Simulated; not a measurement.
# Charge state 0 of Rb_Zn in ZnO (P6_3mc), part 2 of 2

Wanted: the geometry of Rb_Zn at charge 0 in ZnO (P6_3mc), and the states that it brings. We take a cell of 72 host atoms with 1 Zn taken out and 1 Rb put in.

Plane-wave PAW DFT, r2SCAN; relaxation and single points of a defect supercell.

So far: The starting structure; Geometry, r2SCAN.

## 3. Levels and charges at this geometry

Level of this step: plane-wave PAW DFT, r2SCAN; single point of a neutral defect supercell on the structure relaxed with r2SCAN; PAW set soft_1.

Defect states can disperse in a cell of this size, so the energy is taken again at a 2×2×2 shifted mesh, on the relaxed structure. This run also reports how far each state near the gap is spread, and the spin density at the nuclei.

The sampling is now a 2×2×2 shifted mesh.

Contents of q0_M1.point/input.yaml:

```yaml
crystal:
  checkpoint: "../q0_M1.relax.run"
  host: checkpoint
basis:
  ecutwfc: 500
  xc_grid: 2
hamiltonian:
  xc: r2scan
  pseudopotentials: { kind: paw, paw: { folder: soft_1 } }
kpoints:
  mp_grid: { grid: [2, 2, 2], shift: [0.5, 0.5, 0.5] }
magnetization:
  spin_polarized: true
  initial_magnetization: 1
  spin_locking: { lock_magnetization: hard }
scf:
  occupations: { method: fermi_dirac, width: 0.01 }
  max_iter: 100
output:
  forces: true
  eigenvalues: true
  charged_corrections:
    epsilon: [5.3, 5.3, 5.34]
    static_epsilon: [10.07, 10.07, 10.93]
    defect_position: [0.444444, 0.555556, 0.500209]
  eigenstates: { localisation: true }
  populations: true
  efg: {}
  band_densities: [{ bands: [v1, v1] }, { bands: [c1, c1] }]
  write_density: true
  write_potential: true
  volumetric_format: npy
checkpoint:
  read: "../q0_M1.relax.run"
  write: "../q0_M1.point.run"
  compress: false
  write_wavefunctions: false
  write_every: 100000
```

Command:

```sh
$ dft run input.yaml --threads 4 --pin off --max-ram 15073MiB --backend cpu --events-out ev --progress --plain --runs-dir out
```

Numbers of over 12 decimals in the logs are rounded to 6 here.

The log of the run:

```text
[...]
crystal.checkpoint: the structure is that of <dir>, a `relax` run, at its step 8: its result, under r2scan at a charge of 0 e; 72 atoms read, 0 with a starting moment; crystal.structure_sha256 for this input is
Rb: output.efg is read without spin–orbit coupling, which moves field gradients at and beside such atoms by some per cent and up to a factor of two; PAW files take it under magnetization.noncollinear and magnetization.spin_orbit
[...]
Crystal: 72 atoms, lattice volume = 850.248 Å³
Basis set: ecut = 500 eV, 21561 PW (Γ), exchange–correlation on 144×144×160 points (8 copies of the dense FFT grid, shifted against one another)
Bands: 395, of which v1, the nominal top of the filled ones, is band 323 counted from 1 (322 counted from 0)
Symmetry: 1 space group operations
[...]
k-points: 4 of 8 (time reversal used)
[...]
Stability of the state it starts from, as read at its close in the collinear treatment: not read, because the mixer in use, unlike msr1, does not test its closes by its own steps (another_mixer); its run was given moments
Starting moments: Σ|m| = 1 μB on 72 of 72 sites; this step starts from the density that it was given
[...]
SCF iter  16: F=-140166.267225 eV  HF=-140166.267225 eV  |F-HF|=6.40e-10  |Δ(HF+E_count)|=  1.46e-10  Δρ=6.34e-7 (↑4.99e-7 ↓6.34e-7)  dr2=7.32e-9  dr2_τ=9.09e-11  dr2_m=3.64e-10  M=1.000 μB ∫|m|=1.217 μB  ethr=3.04e-12  ⟨swp⟩=7.0  Hψ=16303  notcnv=0
SCF 1 converged in 16 iterations: F = -140166.267225 eV  dr2 = 7.32e-9
[...]
this state was not tested for a lower state beside it, because the mixer in use, unlike msr1, does not test its closes by its own steps (another_mixer; see scf.mixing.algorithm and scf.lower_state_search)
SCF converged after 16 iterations
Magnetization: 1.0000 μB (323.0000 up, 322.0000 down)
Absolute magnetization: 1.2221 μB (∫|ρ↑−ρ↓|, with the PAW one-centre terms)
[...]
Per-site moments (μB) at R_I (Å): [(0.0036363, 0.805531), (0.00262594, 0.802082), (0.013547, 0.810346), [... 69 left out ...]
Free energy (F): -140166.267225 eV
[...]
Internal energy: -140166.264667 eV  (E = F + TS)
E sigma→0 (E₀):  -140166.265946 eV
Entropy (-TS):   -0.002558 eV (-0.036 meV/atom)
Fermi energy:    7.016697 (↑ 8.065829, ↓ 7.016160) eV
[...]
--- Forces (eV/Å), atoms counted from 1 ---
  atom   1  Zn     0.03897282     0.01798817     0.01435234
  atom   2  Zn     0.00829677     0.00242579    -0.00336702
  [... 3 atoms left out ...]
  atom   6  Zn     0.01671916     0.04038079    -0.00167386
  [... 4 atoms left out ...]
  atom  11  O      0.01793187    -0.05767869    -0.01390685
  [... 2 atoms left out ...]
  atom  14  Zn    -0.01095120    -0.05237089    -0.03080367
  [... 20 atoms left out ...]
  atom  35  O      0.01160954    -0.01152373    -0.04908452
  atom  36  O     -0.06663730     0.05437775    -0.04004488
  [... 1 atom left out ...]
  atom  38  Rb    -0.01233520     0.02100574     0.00221607
  [... 1 atom left out ...]
  atom  40  O     -0.01990672     0.01073023     0.06910987
  [... 2 atoms left out ...]
  atom  43  O      0.05507709    -0.00327870    -0.01524553
  [... 2 atoms left out ...]
  atom  46  Zn     0.02340769     0.03442019    -0.02012419
  [... 23 atoms left out ...]
  atom  70  Zn    -0.02086610    -0.01651568     0.00293571
  [... 2 atoms left out ...]
  max |Σ_I F_I| component: 6.80e-3 eV/Å
--- PAW observables at the nuclei: V_zz in 10²¹ V/m², potentials from the cell's mean, atoms counted from 1 ---
  [... 10 lines on atoms farther from the defect left out ...]
  atom   6  Zn V_zz =    -2.967093   η = 0.1803   by run symmetry: allowed
            electrostatic potential = -3945.889475 V   contact ρ = 169867.224789 e/Å³   contact ρ_s (e/Å³): all electrons -0.274588, valence -0.255368
  [... 8 lines on atoms farther from the defect left out ...]
  atom  11  O  V_zz =    -5.350161   η = 0.0203   by run symmetry: allowed
[...]
atom  14  Zn V_zz =    -3.266213   η = 0.2419   by run symmetry: allowed
[...]
atom  35  O  V_zz =    -5.426615   η = 0.1066   by run symmetry: allowed
[...]
atom  36  O  V_zz =    -2.519962   η = 0.1150   by run symmetry: allowed
[...]
atom  38  Rb V_zz =    -4.526254   η = 0.1868   by run symmetry: allowed
[...]
atom  40  O  V_zz =    -7.274101   η = 0.0127   by run symmetry: allowed
[...]
atom  43  O  V_zz =    -5.492650   η = 0.0186   by run symmetry: allowed
[...]
atom  46  Zn V_zz =    -3.285684   η = 0.1930   by run symmetry: allowed
[...]
atom  70  Zn V_zz =    -3.026152   η = 0.1696   by run symmetry: allowed
[...]
--- Band table (eV; the first three rows and the last of 8) ---
[...]
[... further k-points left out ...]
--- Löwdin populations: 72 sites ---
  site symbol       q [e]    m [muB]
     0     Zn     10.5129     0.0017
     1     Zn     10.5123     0.0013
  [... 3 atoms left out ...]
     5     Zn     10.5008     0.0067
  [... 4 atoms left out ...]
    10      O      7.2682     0.1299
  [... 2 atoms left out ...]
    13     Zn     10.4995     0.0074
  [... 20 atoms left out ...]
    34      O      7.2631     0.1414
    35      O      7.2709     0.0543
  [... 1 atom left out ...]
    37     Rb      8.2077     0.0044
  [... 1 atom left out ...]
    39      O      7.3257     0.0049
  [... 2 atoms left out ...]
    42      O      7.2710     0.1242
  [... 2 atoms left out ...]
    45     Zn     10.4997     0.0073
  [... 23 atoms left out ...]
    69     Zn     10.5010     0.0066
  [... 2 atoms left out ...]
  spilling = 0.009188 (of n_electrons = 645.000000)
--- Band densities, each state counted as filled ---
  window                                       electrons  max residual (eV)  cut levels
  bands: [v1, v1]                    1.000000 + 1.000000             9.1e-7           0
  bands: [c1, c1]                    1.000000 + 1.000000             5.8e-5           0
```

It took 11 min on 4 threads of Arm Neoverse V1, shared host; peak memory 8.3 GiB; 42 min of CPU time.

Reading the cycles: dr2 is the Hartree energy of the density residual (eV), the measure of convergence; HF is the Harris–Foulkes estimate of the energy, which meets the free energy F at convergence.

Under r2SCAN at a 2×2×2 shifted mesh the largest force component on this structure is 0.08 eV/Å.

From eigenstates.tsv, first k-point; energies on the run's zero. The participation number counts the atoms that a state is spread over, of 72; bands count from 0.

```tsv
spin	band	energy (eV)	occupation	participation	largest share on	share
down	316	6.663	1.00	42.2	O40	0.07
down	317	6.718	1.00	45.2	O40	0.05
down	318	6.742	1.00	30.9	O11	0.12
down	319	6.808	1.00	43.5	O40	0.08
down	320	6.866	1.00	41.0	O35	0.07
down	321	6.929	1.00	13.8	O43	0.17
down	322	7.043	0.06	12.5	O35	0.20
down	323	9.767	0.00	69.1	O24	0.02
down	324	10.586	0.00	57.9	Zn29	0.03
down	325	10.732	0.00	58.6	Zn13	0.03
down	326	10.930	0.00	66.6	O20	0.02
up	317	6.659	1.00	46.6	O43	0.06
up	318	6.673	1.00	44.1	O40	0.06
up	319	6.741	1.00	29.7	O35	0.10
up	320	6.767	1.00	10.5	O40	0.28
up	321	6.794	1.00	48.8	O43	0.05
up	322	6.868	1.00	57.1	O27	0.03
up	323	9.747	0.00	69.2	O24	0.02
up	324	10.570	0.00	58.0	Zn29	0.03
up	325	10.714	0.00	58.8	Zn13	0.03
up	326	10.915	0.00	66.7	O20	0.02
up	327	11.507	0.00	57.2	O32	0.03
```

Under r2SCAN at the first k-point of a 2×2×2 shifted mesh, the highest filled state is spin down, spread over 14 of 72 atoms, and the lowest empty one, 0.11 eV above it, is spin down, spread over 13 of 72 atoms.

Löwdin populations of the atoms near the centre, and their excess over far atoms of the same element, which can also hold differences between inequivalent host sites (the log counts sites from 0):

```tsv
atom	distance from the centre (Å)	electrons	excess
Rb38	0.16	8.208	-
O43	2.42	7.271	-0.040
O11	2.43	7.268	-0.043
O35	2.46	7.263	-0.048
O40	2.71	7.326	0.015
O36	3.25	7.271	-0.040
Zn70	3.26	10.501	-0.013
Zn46	3.26	10.500	-0.014
```

The largest moments in the atoms' spheres: O35 0.12, O11 0.11, O43 0.11, O59 0.06, O27 0.06, O51 0.05 μB.

Contact couplings A = (2/3) μ0 ge μB gN μN ρs / (2S h), for each element's most abundant magnetic isotope:

```tsv
atom	isotope	distance from the centre (Å)	contact spin density (e/Å³)	A (MHz)
Rb38	85Rb	0.16	-0.219	-14.1
O35	17O	2.46	0.151	-13.6
Zn62	67Zn	3.28	-0.316	-13.1
O11	17O	2.43	0.145	-13.0
Zn30	67Zn	3.28	-0.309	-12.8
Zn14	67Zn	3.26	-0.305	-12.7
O43	17O	2.42	0.138	-12.4
Zn46	67Zn	3.26	-0.294	-12.2
Zn6	67Zn	3.26	-0.275	-11.4
Zn33	67Zn	3.33	-0.270	-11.2
```

Spin density in the ac plane at fractional y = 0.556, through the centre, with atoms of Zn and O and Rb within 0.45 Å of it.

Ten even steps from '0' (-0.001 e/Å³) to '9' (0.066 e/Å³), each cell a mean:
```
000000000001100000000000000
000000000000000000000000000
000000000000000000000000000
000000000000000000000000000
000000000000000000000000000
000000000000000000000000000
000000000000000000000000000
000000000000000000000100000
000000000000000000000000000
000000000000000000000000000
000000000000000000000000000
005720000000000000004830000
003300000000000000002410000
000000000000000000000000000
000000000000000000000000000
000000000000000000000000000
000000000000000000000000000
000000000000000000000000000
001110000013330000001110000
013320000028961000013330000
000000000001010000000000000
000000000000000000000000000
000000000000000000000000000
001100000000100000000100000
```
Columns run along a (9.7 Å), rows up along c (10.4 Å). Atoms in or near the plane, at fractional coordinates: Zn at (0.11, 0.00), O at (0.11, 0.19), Zn at (0.11, 0.50), O at (0.11, 0.69), Zn at (0.44, 0.99), O at (0.44, 0.19), Rb at (0.45, 0.52), O at (0.44, 0.76), Zn at (0.78, 0.00), O at (0.78, 0.19), Zn at (0.78, 0.50), O at (0.78, 0.69).

Valence density in the ac plane at fractional y = 0.556, through the centre, with atoms of Zn and O and Rb within 0.45 Å of it. It is the smooth field of the valence electrons, not physical close to the nuclei.

Ten steps, logarithmic in the rise over the least value, from '_' (0 e/Å³) to '@' (30 e/Å³), each cell a mean:
```
..==##%%++..........--%%@@**::........--**%%**::......
....::::..............====--............::--::........
______________________......______________________..__
____________________..::::..__________________________
__________________..::==++==::..______________________
....::--::..........--****++::..........::--::........
..--++**==::..____..--++++==::..__....--++**==::......
..--****++::..______..::::..________..==****++::..____
__::====--..__________....__________..::====--..______
__..::::..__________::----::..________..::::..________
__::++++--..______..--======--..______::==++--..______
..==%%@@**::______::--==--==--..____..--%%@@##--..____
..--##%%++::______..--======::..____..--##%%**::......
....::--::..________..::::::..______....::--::........
______________________________________________________
______________________________________________________
______________________________________________________
....::::::............::--::............::--::........
..--++**==::........--++**==::........--++**==::......
..==****++::..____..--****++::..____..--****++--..____
..::====--..________::====--..________::====--..______
__..::::..__________....::..__________..::::::..______
__::++++--..________..----::..________::==++--..______
..==@@@@**::..____..--##%%**::..____..--%%@@##--..____
```
Columns run along a (9.7 Å), rows up along c (10.4 Å). Atoms in or near the plane, at fractional coordinates: Zn at (0.11, 0.00), O at (0.11, 0.19), Zn at (0.11, 0.50), O at (0.11, 0.69), Zn at (0.44, 0.99), O at (0.44, 0.19), Rb at (0.45, 0.52), O at (0.44, 0.76), Zn at (0.78, 0.00), O at (0.78, 0.19), Zn at (0.78, 0.50), O at (0.78, 0.69).

Electrostatic potential energy in the ac plane at fractional y = 0.556, through the centre, with atoms of Zn and O and Rb within 0.45 Å of it. With pseudopotentials it is smooth inside the atoms' cores, unlike the true potential.

Values in eV, 13 rows by 16 columns, each cell a mean:
```
 -2 -33 -26   5  11   6 -29 -43 -10  10  10  -7 -35 -20   7  10
 10   9   9  10  11  11   8   6  10  11  11  10   8   9  11  11
  9  11  10   8   5   8  -7 -19   4   7   6  10  10  11   8   6
  6 -20 -18   7   6   9  -7 -19   4   7   7  -1 -25  -6   6   3
  9 -14 -12  10  10  10   9   7   9  10  11   2 -19  -2  10  10
  4 -18 -14   7  10   5 -25 -39 -11   8  10  -1 -20  -9   9  10
 -8 -50 -44   0  10   3 -41 -54 -22   8   9 -18 -53 -36   5  10
  7  -6  -3   9  11  10   3  -2   6  11  11   5  -8   0  10  11
 10  11  11  11  10  10  11  11  11  10  10  11  11  11  10   9
  8   0   3   8   3   7   5  -1   8   5   5   8  -1   5   6   2
  4 -30 -23   8   7   8 -16 -32  -1   8   8  -2 -32 -15   9   8
  9  -3   1  10  11  11   6   0   9  11  11   8  -4   4  11  11
 -7 -45 -37   2  11   6 -25 -39  -8  10  10 -14 -47 -31   6  10
```
Columns run along a (9.7 Å; values clipped at the 3rd and 97th percentile), rows up along c (10.4 Å). Atoms in or near the plane, at fractional coordinates: Zn at (0.11, 0.00), O at (0.11, 0.19), Zn at (0.11, 0.50), O at (0.11, 0.69), Zn at (0.44, 0.99), O at (0.44, 0.19), Rb at (0.45, 0.52), O at (0.44, 0.76), Zn at (0.78, 0.00), O at (0.78, 0.19), Zn at (0.78, 0.50), O at (0.78, 0.69).

From the caveats of place-levels on the r2SCAN run of this state at a 2×2×2 shifted mesh, each cut to its opening words:

- charge 0 (1 μB): its displacements don't fall off away from the defect: farther atoms stand 0.044 Å off the host's places
- charge 0 (1 μB): flagged: stability check not made

## 4. Summary of results

- charge: 0
- total moment: 1.00 μB, locked in the input
- energy gained in the first finished relaxation of this state as set up: 7.26 eV, from the randomly displaced start
- largest displacement from the ideal sites: 0.73 Å
- neighbours of Rb38: O 2.49, O 2.49, O 2.50, O 2.55, Zn 3.22, Zn 3.24, Zn 3.24, Zn 3.26, Zn 3.26, Zn 3.26, Zn 3.27, Zn 3.29, Zn 3.29 Å
- move of Rb38 off its site: 0.16 Å
- highest filled state at the first k-point: spin down, spread over 14 of 72 atoms
- lowest empty state at the first k-point: 0.11 eV above it, spin down, spread over 13 of 72 atoms
- largest moment in an atom's sphere: 0.12 μB on O35; 1 other comes within a tenth of that
- largest contact hyperfine coupling: -14.1 MHz (85Rb, Rb38)

What this shows: At charge 0 the cell relaxes by 7.26 eV from its start (a figure that depends in part on that start) in its first finished relaxation; after the last one (r2SCAN) atoms stand up to 0.73 Å from the ideal sites; at the first k-point the highest filled state is spread over 14 of 72 atoms and the lowest empty one lies 0.11 eV above it. place-levels (r2SCAN) holds charge 0 at 1 μB, and puts (+1/0) at -0.01 eV (with band filling) and (0/−1) at 0.20 eV above the valence top, with a gap of 1.23 eV. The energy fell by 7.256 eV from the randomly displaced start; against the sites as typed, O40 ends farthest off, by 0.73 Å, once the mean shift is taken out. What this leaves open: r2SCAN makes the gap too small and tends to spread out bound carriers.

[Logs are printed without paths, hosts, clocks, repeated set-up lines and the standing remarks that a program may print on its own settings, such as how far it seeks lower states.]

[Hosts, paths, dates, database ids (printed as entryN), source tags and the programs' standing remarks are cut or masked in the printed files.]

[A defect's name tells the site on which it was built; relaxed atoms can leave that site.]

[For some hosts the program warned that the k-mesh of the response run may be too coarse for force constants and the static dielectric constant; such warnings are not shown here.]
